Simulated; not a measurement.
# H_P (0) in a 54-atom cell of BP (F-43m)

Aim: the structure, spin and electronic states of H_P in BP (F-43m) with charge 0. The model is a cell of 54 host atoms with 1 P taken out and 1 H put in.

Method: plane-wave PAW DFT, r2SCAN; relaxation and single points of a defect supercell.

### Step 1. Set-up

The cell holds 54 atoms: 27 B, 26 P and 1 H. Cell: a = 9.623 Å, b = 9.623 Å, c = 9.623 Å, α = 60.0°, β = 60.0°, γ = 60.0°. It derives from BP (space group F-43m). Nearest the centre at fractional (0.250, 0.583, 0.583): H10 at 0.00 Å, B35 at 1.96 Å, B29 at 1.96 Å, B17 at 1.96 Å, B33 at 1.96 Å, P28 at 3.21 Å, P14 at 3.21 Å, P6 at 3.21 Å.

As a file:

```xyz
54
Lattice="0.0000 6.8046 6.8046 6.8046 0.0000 6.8046 6.8046 6.8046 0.0000" Properties=species:S:1:pos:R:3 pbc="T T T"
B     0.0000    0.0000    0.0000
P     3.4023    3.4023    3.4023
B     2.2682    2.2682    0.0000
P     5.6705    5.6705    3.4023
B     4.5364    4.5364    0.0000
P     7.9386    7.9386    3.4023
B     2.2682    0.0000    2.2682
P     5.6705    3.4023    5.6705
B     4.5364    2.2682    2.2682
H     7.9386    5.6705    5.6705
B     6.8046    4.5364    2.2682
P    10.2068    7.9386    5.6705
B     4.5364    0.0000    4.5364
P     7.9386    3.4023    7.9386
B     6.8046    2.2682    4.5364
P    10.2068    5.6705    7.9386
B     9.0727    4.5364    4.5364
P    12.4750    7.9386    7.9386
B     0.0000    2.2682    2.2682
P     3.4023    5.6705    5.6705
B     2.2682    4.5364    2.2682
P     5.6705    7.9386    5.6705
B     4.5364    6.8046    2.2682
P     7.9386   10.2068    5.6705
B     2.2682    2.2682    4.5364
P     5.6705    5.6705    7.9386
B     4.5364    4.5364    4.5364
P     7.9386    7.9386    7.9386
B     6.8046    6.8046    4.5364
P    10.2068   10.2068    7.9386
B     4.5364    2.2682    6.8046
P     7.9386    5.6705   10.2068
B     6.8046    4.5364    6.8046
P    10.2068    7.9386   10.2068
B     9.0727    6.8046    6.8046
P    12.4750   10.2068   10.2068
B     0.0000    4.5364    4.5364
P     3.4023    7.9386    7.9386
B     2.2682    6.8046    4.5364
P     5.6705   10.2068    7.9386
B     4.5364    9.0727    4.5364
P     7.9386   12.4750    7.9386
B     2.2682    4.5364    6.8046
P     5.6705    7.9386   10.2068
B     4.5364    6.8046    6.8046
P     7.9386   10.2068   10.2068
B     6.8046    9.0727    6.8046
P    10.2068   12.4750   10.2068
B     4.5364    4.5364    9.0727
P     7.9386    7.9386   12.4750
B     6.8046    6.8046    9.0727
P    10.2068   10.2068   12.4750
B     9.0727    9.0727    9.0727
P    12.4750   12.4750   12.4750
```

Known beforehand: the electronic dielectric constant, 9.31, and the static one, 9.42, computed on the host (DFPT, PBEsol, on the r2SCAN cell), and a cell off the functional's own equilibrium shifts the ionic part.

The cell's shortest repeat is 9.6 Å.

The total moment is held at 2 μB.

### Step 2. Geometry, r2SCAN

Random displacements of about 0.05 Å break the site symmetry at the start, so that the relaxation can reach a distorted minimum if there is one. Forces are taken on a 2×2×2 shifted mesh. The moment is locked at 2 μB to get this spin state; other moments, where tried, are runs of their own.

The input, q0_M2.relax/input.yaml:

```yaml
crystal:
  lattice:
    - [0.0, 2.26818541, 2.26818541]
    - [2.26818541, 0.0, 2.26818541]
    - [2.26818541, 2.26818541, 0.0]
  atoms:
    - { symbol: B, position: [0.0, 0.0, 0.0] }
    - { symbol: P, position: [0.75, 0.75, 0.75] }
  supercell: [3, 3, 3]
  defects: [{ substitution: { at: 9, symbol: H } }]
basis:
  ecutwfc: 500
  xc_grid: 2
hamiltonian:
  xc: r2scan
  pseudopotentials: { kind: paw, paw: { folder: soft_1 } }
kpoints:
  mp_grid: { grid: [2, 2, 2], shift: [0.5, 0.5, 0.5] }
magnetization:
  spin_polarized: true
  initial_magnetization: 2
  spin_locking: { lock_magnetization: hard }
scf:
  occupations: { method: fixed }
  max_iter: 80
output:
  forces: true
  charged_corrections: { epsilon: 9.31, static_epsilon: 9.42 }
relax:
  f_tol: 0.02
  max_steps: 80
  random_displacement: { amplitude: 0.05, seed: 3562 }
checkpoint:
  write: "../q0_M2.relax.run"
  compress: false
  write_wavefunctions: true
  write_every: 100000
```

The run is started by

```sh
$ dft run input.yaml --threads 4 --pin off --max-ram 7536MiB --backend cpu --events-out ev --progress --plain --runs-dir out
```

Numbers of over 12 decimals in the logs are rounded to 6 here.

Log:

```text
[... repeated set-up lines and file paths are left out, and long positions are rounded to six places ...]
Warning: This run holds its total moment fixed (magnetization.spin_locking.lock_magnetization: hard) and mixes its density by anderson or broyden (scf.mixing.algorithm, typed or taken by auto). [...]
Engine: dft, aarch64-unknown-linux-gnu
Pseudopotentials: kind: paw
Pseudopotential: B, paw, valence charge 3, recommended cutoff 500 eV (meta_gga), soft_1/B.paw
Pseudopotential: P, paw, valence charge 5, recommended cutoff 500 eV (meta_gga), soft_1/P.paw
Pseudopotential: H, paw, valence charge 1, recommended cutoff 500 eV (meta_gga), soft_1/H.paw
Functional definition: r2SCAN
  parameter k0 = 0.174
  parameter k1 = 0.065
  parameter a1 = 4.9479
  exchange = r2scan_x(k0 = k0, k1 = k1, a1 = a1)
  correlation = r2scan_c
Crystal: 54 atoms, lattice volume = 630.129 Å³
Basis set: ecut = 500 eV, 16049 PW (Γ), exchange–correlation on 144×144×144 points (8 copies of the dense FFT grid, shifted against one another)
Bands: 161, of which v1, the nominal top of the filled ones, is band 106 counted from 1 (105 counted from 0)
Symmetry: 1 space group operations
k-points: 4 of 8 (time reversal used)
Non-local potential: B, projectors of the file, l = 0: 2, l = 1: 2, l = 2: 1
Non-local potential: P, projectors of the file, l = 0: 2, l = 1: 2, l = 2: 1
Non-local potential: H, projectors of the file, l = 0: 2, l = 1: 1
PAW form: soft (Blöchl's): semilocal exchange-correlation on the pseudo side does not see the compensation charge
PAW frozen core: B, regenerated for the run's functional (the file was generated under x = pbe(κ = 0.804, μ = 0.219515), c = pbe(β = 0.066725))
PAW frozen core: P, regenerated for the run's functional (the file was generated under x = pbe(κ = 0.804, μ = 0.219515), c = pbe(β = 0.066725))
PAW one-centre angular grid: B, 302 points (default); XC on 223 of its mesh's 2233 points in the sphere
PAW one-centre angular grid: P, 302 points (default); XC on 160 Gauss nodes
PAW one-centre angular grid: H, 302 points (default); XC on 160 Gauss nodes
Starting moments: Σ|m| = 2 μB on 54 of 54 sites
Initial wavefunctions: pseudopotential atomic-orbital guess
Functional: x = r2scan, c = r2scan; τ floored in thin density (d = 2e-4 eV/Å³)
SCF iter   1: F=—  HF=-24007.842438 eV  |F-HF|=—  |Δ(HF+E_count)|=         —  Δρ=4.20e-2 (↑4.19e-2 ↓4.20e-2)  dr2=4.60e1  dr2_τ=1.35e0  dr2_m=1.64e-1  M=2.000 μB ∫|m|=2.011 μB  β_m=1.20  ethr=3.10e-3  ⟨swp⟩=5.0  Hψ=4608  notcnv=0  defer=408
preconditioner: auto → Resta (q_TF=auto, 2.275 Å⁻¹)  ε∞=4.5  [insulator: Δε(μ)=0.030 eV  Ē_g=11.583 eV  n_scr=136 (ndim 8)  ℏωp=21.5 eV  f_vac=0.000  ε∞_Penn≈4.5]
spin=Collinear: Resta preconditioning applied to the charge; magnetization (m = ρ↑ − ρ↓) channel mixes plain (no charge-response kernel on spin).
SCF iter   2: F=—  HF=-24002.427925 eV  |F-HF|=—  |Δ(HF+E_count)|=    5.41e0  Δρ=2.90e-2 (↑2.90e-2 ↓2.90e-2)  dr2=2.11e1  dr2_τ=4.54e-2  dr2_m=9.34e-3  M=2.000 μB ∫|m|=2.225 μB  β_m=1.20  ethr=3.10e-3  ⟨swp⟩=2.9  Hψ=2117  notcnv=0  defer=412  κ⁻¹=1.0e0(r=1)
SCF iter   3: F=—  HF=-23999.352794 eV  |F-HF|=—  |Δ(HF+E_count)|=    3.08e0  Δρ=1.03e-2 (↑1.03e-2 ↓1.03e-2)  dr2=2.43e0  dr2_τ=9.73e-3  dr2_m=8.05e-3  M=2.000 μB ∫|m|=2.453 μB  β_m=1.20  ethr=3.10e-3  ⟨swp⟩=2.5  Hψ=1898  notcnv=0  defer=417  κ⁻¹=6.8e-2(r=2)
SCF iter   4: F=—  HF=-23999.331025 eV  |F-HF|=—  |Δ(HF+E_count)|=   2.18e-2  Δρ=5.22e-3 (↑5.22e-3 ↓4.91e-3)  dr2=6.84e-1  dr2_τ=1.98e-3  dr2_m=3.23e-3  M=2.000 μB ∫|m|=2.413 μB  β_m=1.20  ethr=1.15e-3  ⟨swp⟩=2.9  Hψ=1686  notcnv=0  defer=421  κ⁻¹=7.8e-3(r=3)
SCF iter   5: F=—  HF=-23999.278813 eV  |F-HF|=—  |Δ(HF+E_count)|=   5.22e-2  Δρ=1.66e-3 (↑1.66e-3 ↓1.60e-3)  dr2=7.87e-2  dr2_τ=5.00e-4  dr2_m=2.05e-3  M=2.000 μB ∫|m|=2.328 μB  β_m=1.20  ethr=3.23e-4  ⟨swp⟩=3.5  Hψ=1613  notcnv=0  defer=424  κ⁻¹=8.1e-4(r=4)
SCF iter   6: F=—  HF=-23999.288863 eV  |F-HF|=—  |Δ(HF+E_count)|=   1.00e-2  Δρ=1.01e-3 (↑1.01e-3 ↓9.88e-4)  dr2=1.67e-2  dr2_τ=3.46e-4  dr2_m=2.01e-3  M=2.000 μB ∫|m|=2.363 μB  β_m=1.20  ethr=3.71e-5  ⟨swp⟩=3.2  Hψ=1879  notcnv=0  defer=424  κ⁻¹=5.0e-4(r=5)
SCF iter   7: F=—  HF=-23999.304121 eV  |F-HF|=—  |Δ(HF+E_count)|=   1.53e-2  Δρ=1.38e-3 (↑1.38e-3 ↓6.54e-4)  dr2=3.03e-2  dr2_τ=2.89e-4  dr2_m=2.98e-3  M=2.000 μB ∫|m|=2.361 μB  β_m=1.20  ethr=7.85e-6  ⟨swp⟩=3.5  Hψ=1693  notcnv=0  defer=424  κ⁻¹=1.8e-4(r=6)
SCF iter   8: F=—  HF=-23999.307537 eV  |F-HF|=—  |Δ(HF+E_count)|=   3.42e-3  Δρ=1.15e-3 (↑1.15e-3 ↓6.03e-4)  dr2=2.12e-2  dr2_τ=2.22e-4  dr2_m=1.89e-3  M=2.000 μB ∫|m|=2.359 μB  β_m=1.20  ethr=7.85e-6  ⟨swp⟩=3.1  Hψ=1516  notcnv=0  defer=424  κ⁻¹=2.9e-5(r=7)
SCF iter   9: F=—  HF=-23999.311920 eV  |F-HF|=—  |Δ(HF+E_count)|=   4.38e-3  Δρ=5.53e-4 (↑5.53e-4 ↓4.47e-4)  dr2=4.53e-3  dr2_τ=7.68e-5  dr2_m=2.01e-4  M=2.000 μB ∫|m|=2.378 μB  β_m=1.20  ethr=7.85e-6  ⟨swp⟩=3.8  Hψ=1768  notcnv=0  defer=424  κ⁻¹=4.1e-6(r=8)
SCF iter  10: F=—  HF=-23999.312723 eV  |F-HF|=—  |Δ(HF+E_count)|=   8.04e-4  Δρ=3.90e-4 (↑3.90e-4 ↓3.05e-4)  dr2=2.28e-3  dr2_τ=3.67e-5  dr2_m=1.12e-4  M=2.000 μB ∫|m|=2.380 μB  β_m=1.20  ethr=2.14e-6  ⟨swp⟩=2.8  Hψ=1953  notcnv=0  defer=424  κ⁻¹=4.4e-6(r=8)
SCF iter  11: F=—  HF=-23999.313104 eV  |F-HF|=—  |Δ(HF+E_count)|=   3.80e-4  Δρ=1.83e-4 (↑1.83e-4 ↓1.44e-4)  dr2=3.99e-4  dr2_τ=7.26e-6  dr2_m=6.56e-5  M=2.000 μB ∫|m|=2.374 μB  β_m=1.20  ethr=1.08e-6  ⟨swp⟩=3.0  Hψ=1794  notcnv=0  defer=424  κ⁻¹=6.5e-5(r=8)
SCF iter  12: F=—  HF=-23999.313372 eV  |F-HF|=—  |Δ(HF+E_count)|=   2.68e-4  Δρ=2.51e-4 (↑2.51e-4 ↓8.95e-5)  dr2=9.28e-4  dr2_τ=7.70e-6  dr2_m=1.17e-4  M=2.000 μB ∫|m|=2.376 μB  β_m=1.20  ethr=1.88e-7  ⟨swp⟩=3.1  Hψ=1928  notcnv=0  defer=424  κ⁻¹=9.3e-5(r=8)
SCF iter  13: F=—  HF=-23999.313405 eV  |F-HF|=—  |Δ(HF+E_count)|=   3.26e-5  Δρ=2.55e-4 (↑2.55e-4 ↓8.92e-5)  dr2=9.70e-4  dr2_τ=7.89e-6  dr2_m=1.18e-4  M=2.000 μB ∫|m|=2.377 μB  β_m=1.20  ethr=1.88e-7  ⟨swp⟩=2.0  Hψ=1226  notcnv=0  defer=424  κ⁻¹=1.2e-5(r=8)
SCF iter  14: F=—  HF=-23999.313484 eV  |F-HF|=—  |Δ(HF+E_count)|=   7.96e-5  Δρ=2.06e-4 (↑2.06e-4 ↓9.02e-5)  dr2=6.15e-4  dr2_τ=5.37e-6  dr2_m=7.13e-5  M=2.000 μB ∫|m|=2.376 μB  β_m=1.20  ethr=1.88e-7  ⟨swp⟩=2.0  Hψ=1479  notcnv=0  defer=424  κ⁻¹=3.0e-5(r=8)
SCF iter  15: F=—  HF=-23999.313618 eV  |F-HF|=—  |Δ(HF+E_count)|=   1.34e-4  Δρ=1.13e-4 (↑1.13e-4 ↓7.37e-5)  dr2=1.81e-4  dr2_τ=1.67e-6  dr2_m=1.43e-5  M=2.000 μB ∫|m|=2.375 μB  β_m=1.20  ethr=1.88e-7  ⟨swp⟩=2.2  Hψ=1695  notcnv=0  defer=424  κ⁻¹=2.8e-5(r=8)
[...]
SCF iter  10: F=—  HF=-24002.375011 eV  |F-HF|=—  |Δ(HF+E_count)|=   9.40e-5  Δρ=1.33e-4 (↑1.33e-4 ↓2.18e-5)  dr2=3.03e-4  dr2_τ=2.62e-6  dr2_m=3.04e-5  M=2.000 μB ∫|m|=2.313 μB  β_m=1.20  ethr=3.92e-8  ⟨swp⟩=3.1  Hψ=2288  notcnv=0  defer=421  κ⁻¹=8.3e-6(r=4)
SCF iter  11: F=—  HF=-24002.375039 eV  |F-HF|=—  |Δ(HF+E_count)|=   2.74e-5  Δρ=7.32e-5 (↑7.32e-5 ↓1.32e-5)  dr2=9.34e-5  dr2_τ=7.30e-7  dr2_m=8.56e-6  M=2.000 μB ∫|m|=2.313 μB  β_m=1.20  ethr=3.92e-8  ⟨swp⟩=3.0  Hψ=1999  notcnv=0  defer=420  κ⁻¹=8.0e-6(r=5)
SCF iter  12: F=—  HF=-24002.375043 eV  |F-HF|=—  |Δ(HF+E_count)|=   3.98e-6  Δρ=4.21e-5 (↑4.21e-5 ↓1.13e-5)  dr2=3.21e-5  dr2_τ=2.37e-7  dr2_m=2.74e-6  M=2.000 μB ∫|m|=2.313 μB  β_m=1.20  ethr=3.92e-8  ⟨swp⟩=2.1  Hψ=1553  notcnv=0  defer=420  κ⁻¹=6.5e-6(r=6)
SCF iter  13: F=—  HF=-24002.375044 eV  |F-HF|=—  |Δ(HF+E_count)|=   1.34e-6  Δρ=8.81e-6 (↑8.81e-6 ↓6.08e-6)  dr2=1.22e-6  dr2_τ=1.50e-8  dr2_m=1.57e-7  M=2.000 μB ∫|m|=2.313 μB  β_m=1.20  ethr=1.52e-8  ⟨swp⟩=3.0  Hψ=1826  notcnv=0  defer=420  κ⁻¹=6.4e-6(r=7)
SCF iter  14: F=—  HF=-24002.375044 eV  |F-HF|=—  |Δ(HF+E_count)|=   4.47e-7  Δρ=3.67e-6 (↑3.67e-6 ↓3.22e-6)  dr2=3.21e-7  dr2_τ=2.11e-9  dr2_m=1.04e-8  M=2.000 μB ∫|m|=2.313 μB  β_m=1.20  ethr=5.77e-10  ⟨swp⟩=3.2  Hψ=2068  notcnv=0  defer=420  κ⁻¹=4.4e-6(r=8)
SCF iter  15: F=—  HF=-24002.375044 eV  |F-HF|=—  |Δ(HF+E_count)|=   3.19e-9  Δρ=2.18e-6 (↑2.18e-6 ↓1.45e-6)  dr2=9.06e-8  dr2_τ=8.41e-10  dr2_m=5.38e-9  M=2.000 μB ∫|m|=2.313 μB  β_m=1.20  ethr=4.72e-11  ⟨swp⟩=3.0  Hψ=4156  notcnv=0  κ⁻¹=3.5e-6(r=8)
SCF iter  16: F=—  HF=-24002.375044 eV  |F-HF|=—  |Δ(HF+E_count)|=   5.20e-9  Δρ=1.11e-6 (↑1.11e-6 ↓5.34e-7)  dr2=2.53e-8  dr2_τ=1.85e-10  dr2_m=1.67e-9  M=2.000 μB ∫|m|=2.313 μB  β_m=1.20  ethr=4.27e-11  ⟨swp⟩=4.0  Hψ=3158  notcnv=0  κ⁻¹=6.8e-7(r=8)
SCF iter  17: F=-24002.375044 eV  HF=-24002.375044 eV  |F-HF|=6.91e-11  |Δ(HF+E_count)|=  7.89e-10  Δρ=2.96e-7 (↑2.96e-7 ↓2.42e-7)  dr2=1.74e-9  dr2_τ=1.01e-11  dr2_m=1.12e-10  M=2.000 μB ∫|m|=2.313 μB  ethr=1.19e-11  ⟨swp⟩=4.0  Hψ=2972  notcnv=0
at 2 of the mixer's solves, the last at iteration 5, it left a direction of its history that read negative out of its fit and stepped the other way along it
SCF 8 converged in 17 iterations: F = -24002.375044 eV  dr2 = 1.74e-9
relax step   8: F+E_penalty+E_count = -24002.37504437 eV  Δ(F+E_penalty+E_count) = -3.198e-4 eV  max|allowed force component| = 1.479e-2 eV/Å  Δτ_max = 0.0069 Å  (17 SCF iters, accepted)
NSCF: frozen V_eff on 4 k-points
the band table was solved once a step of the walk had ended and its energy, with any forces and stress, was formed, with the checks that follow a solve (8002 applications of the Hamiltonian). They found nothing against the state; [...]
iter 1 solved again at ethr=1.00e-12 eV; its pass at ethr=3.10e-3 eV (dr2=1.69e-9 eV) is discarded
SCF iter   1: F=—  HF=-24002.375044 eV  |F-HF|=—  |Δ(HF+E_count)|=         —  Δρ=2.96e-7 (↑2.96e-7 ↓2.43e-7)  dr2=1.74e-9  dr2_τ=1.01e-11  dr2_m=1.12e-10  M=2.000 μB ∫|m|=2.313 μB  β_m=1.20  ethr=1.00e-12  ⟨swp⟩=2.5  Hψ=4352  notcnv=0
SCF iter   2: F=-24002.375044 eV  HF=-24002.375044 eV  |F-HF|=2.54e-9  |Δ(HF+E_count)|=  5.93e-10  Δρ=4.84e-7 (↑4.84e-7 ↓1.76e-7)  dr2=4.77e-9  dr2_τ=2.12e-11  dr2_m=2.36e-10  M=2.000 μB ∫|m|=2.313 μB  ethr=1.00e-12  ⟨swp⟩=2.5  Hψ=2174  notcnv=0
SCF 9 converged in 2 iterations: F = -24002.375044 eV  dr2 = 4.77e-9
NSCF: frozen V_eff on 4 k-points
the band table was solved once a step of the walk had ended and its energy, with any forces and stress, was formed, with the checks that follow a solve (4839 applications of the Hamiltonian). They found nothing against the state; [...]
SCF converged after 2 iterations
Stability not checked: this state was not tested for a lower state beside it, because the mixer in use, unlike msr1, does not test its closes by its own steps (another_mixer; see scf.mixing.algorithm and scf.lower_state_search)
Magnetization: 2.0000 μB (107.0000 up, 105.0000 down)
Absolute magnetization: 2.3197 μB (∫|ρ↑−ρ↓|, with the PAW one-centre terms)
Spin contamination: 0.0432 ħ² per cell (⟨S²⟩ above its minimum at these occupations)
Per-site moments (μB) at R_I (Å): [(0.00225851, 0.809965), (-0.00141772, 0.810407), (0.00548061, 0.808389), [... 51 left out ...]
Free energy (F): -24002.375044 eV
Harris-Foulkes:  -24002.375044 eV  (|F-HF|=2.54e-9)
Internal energy: -24002.375044 eV  (E = F + TS)
E sigma→0 (E₀):  -24002.375044 eV
Fermi energy:    9.820121 (↑ 10.012805, ↓ 8.455336) eV
--- Per-component energies (eV) ---
  E_band       = 438.010260
  E_kinetic    = 3198.837867
  E_local      = -1815.056557  (includes V_loc(G=0)·N_el)
  E_nonlocal   = 1020.889243
  E_hartree    = 528.869506
  E_xc         = -2678.624825
  E_vxc        = -2886.048528  (∫ρ·V_xc dr)
  E_paw        = -16866.748083  (= ΣΔE_a)
  E_vpaw       = -269.492908  (= ΣTr[D̂ρ^β])
  E_aug_tail   = -0.000072  (compensation charges beyond the density's cutoff)
  E_vtau       = 131.142004  (kinetic-family band-sum trace: ∫τ·v_τ [+ j·A + Jᵃ·Aᵃ] dr)
  E_ewald      = -7387.682286
  E_core_change = -2.859838  (= ΣΔE_core)
  E_smearing   = -0.000000  (= −TS)
  E_closure    = 0.000000  (closes the sum)
  Σ components = -24002.375044   (vs F -24002.375044, Δ=0.00e0)
--- Forces (eV/Å), atoms counted from 1 ---
  atom   1  B     -0.00157147     0.00275166     0.00217057
  atom   2  P     -0.00044725     0.00088880     0.00075361
  [... 5 atoms left out ...]
  atom   8  P      0.00159184     0.00064530     0.01485505
  [... 1 atom left out ...]
  atom  10  H     -0.00050482    -0.00354776    -0.00024692
  [... 3 atoms left out ...]
  atom  14  P     -0.00747813     0.00131524    -0.00844659
  [... 1 atom left out ...]
  atom  16  P     -0.00669901     0.00014268    -0.00642187
  atom  17  B      0.00124937     0.01128307     0.00428788
  [... 4 atoms left out ...]
  atom  22  P      0.00488875    -0.00800912    -0.00485147
  [... 3 atoms left out ...]
  atom  26  P      0.00381834    -0.01045636    -0.00569011
  [... 2 atoms left out ...]
  atom  29  B      0.00331497    -0.00171025     0.00433945
  [... 3 atoms left out ...]
  atom  33  B      0.00300796     0.00953637    -0.00099416
  [... 1 atom left out ...]
  atom  35  B     -0.00252089    -0.00212139    -0.00334028
  [... 19 atoms left out ...]
  max |Σ_I F_I| component: 2.17e-3 eV/Å
--- Band table (eV; the first three rows and the last of 8) ---
  k-point 0 ↑: bands = ["-7.2300", "-6.2157", "-5.6091", "-5.6043", [... 153 left out ...] "15.4592", "15.4616", "15.7217", "15.7266"]
  k-point 1 ↑: bands = ["-6.8977", "-6.5414", "-6.2059", "-5.9214", [... 153 left out ...] "15.2965", "15.4185", "15.5532", "15.5659"]
  [... further k-points left out ...]
--- Relaxed structure (8 steps of the walk, 8 accepted, 0 SCFs on fresh bases) ---
  F+E_penalty+E_count = -24002.37504437 eV   max|allowed force component| = 1.479e-2 eV/Å
  atoms:
    - { symbol: B, position: [-0.000879, -0.000622, -0.000379] }
    - { symbol: P, position: [0.249132, 0.249147, 0.249395] }
    [... 5 atoms left out ...]
    - { symbol: P, position: [0.248346, 0.581854, 0.250279] }
    [... 1 atom left out ...]
    - { symbol: H, position: [0.282622, 0.615023, 0.616499] }
    [... 3 atoms left out ...]
    - { symbol: P, position: [0.248329, 0.915920, 0.251532] }
    [... 1 atom left out ...]
    - { symbol: P, position: [0.249669, 0.914531, 0.583547] }
    - { symbol: B, position: [-0.030378, 0.675564, 0.675605] }
    [... 4 atoms left out ...]
    - { symbol: P, position: [0.581922, 0.251093, 0.582545] }
    [... 3 atoms left out ...]
    - { symbol: P, position: [0.582102, 0.581859, 0.251882] }
    [... 2 atoms left out ...]
    - { symbol: B, position: [0.341391, 0.304642, 0.675275] }
    [... 3 atoms left out ...]
    - { symbol: B, position: [0.341729, 0.675554, 0.303547] }
    [... 1 atom left out ...]
    - { symbol: B, position: [0.333501, 0.667058, 0.667386] }
    [... 19 atoms left out ...]
```

The job ended after 11 min (4 threads of Arm Neoverse V1, shared host; peak memory 3.5 GiB).

Step by step:

| step | energy less that of the first step (eV) | largest force component (eV/Å) |
| --- | --- | --- |
| 1 | 0.0000 | 1.8823 |
| 2 | -1.5096 | 0.9706 |
| 3 | -2.1850 | 1.1436 |
| 4 | -2.7585 | 1.1859 |
| 5 | -2.8765 | 1.7998 |
| 6 | -3.0347 | 0.5312 |
| 7 | -3.0611 | 0.0322 |
| 8 | -3.0614 | 0.0148 |

The atoms that moved most (Å, from the sites as typed, ahead of the random displacement, the mean shift of all atoms taken out):

| atom | dx | dy | dz | length |
| --- | --- | --- | --- | --- |
| H10 | 0.442 | 0.451 | 0.442 | 0.770 |
| B17 | 0.122 | -0.143 | -0.142 | 0.235 |
| B33 | -0.142 | -0.143 | 0.122 | 0.235 |
| B29 | -0.136 | 0.116 | -0.136 | 0.225 |
| B23 | -0.013 | -0.013 | -0.013 | 0.022 |
| B53 | -0.009 | -0.014 | -0.013 | 0.021 |
| B31 | -0.013 | -0.014 | -0.009 | 0.021 |
| P46 | -0.017 | -0.007 | -0.008 | 0.020 |

The largest force component ends at 0.0148 eV/Å, within the tolerance of 0.02 eV/Å. The energy fell by 3.06 eV, counted from the randomly displaced start.

Neighbours of H10 at the end:

| atom | distance (Å) |
| --- | --- |
| B35 | 1.208 |
| B29 | 2.550 |
| B33 | 2.568 |
| B17 | 2.569 |
| P28 | 2.597 |
| P12 | 2.598 |
| P16 | 2.604 |
| P22 | 3.284 |
| P6 | 3.284 |
| P48 | 3.287 |
| P26 | 3.287 |
| P52 | 3.296 |
| P14 | 3.296 |

Among the atoms that came to bonding distance: B35–H10 1.21 Å (from 1.96).

[end of part 1 of 2]

[Logs are printed without paths, hosts, clocks, repeated set-up lines and the standing remarks that a program may print on its own settings, such as how far it seeks lower states.]

[Hosts, paths, dates, database ids (printed as entryN), source tags and the programs' standing remarks are cut or masked in the printed files.]

[A defect's name tells the site on which it was built; relaxed atoms can leave that site.]

[For some hosts the program warned that the k-mesh of the response run may be too coarse for force constants and the static dielectric constant; such warnings are not shown here.]
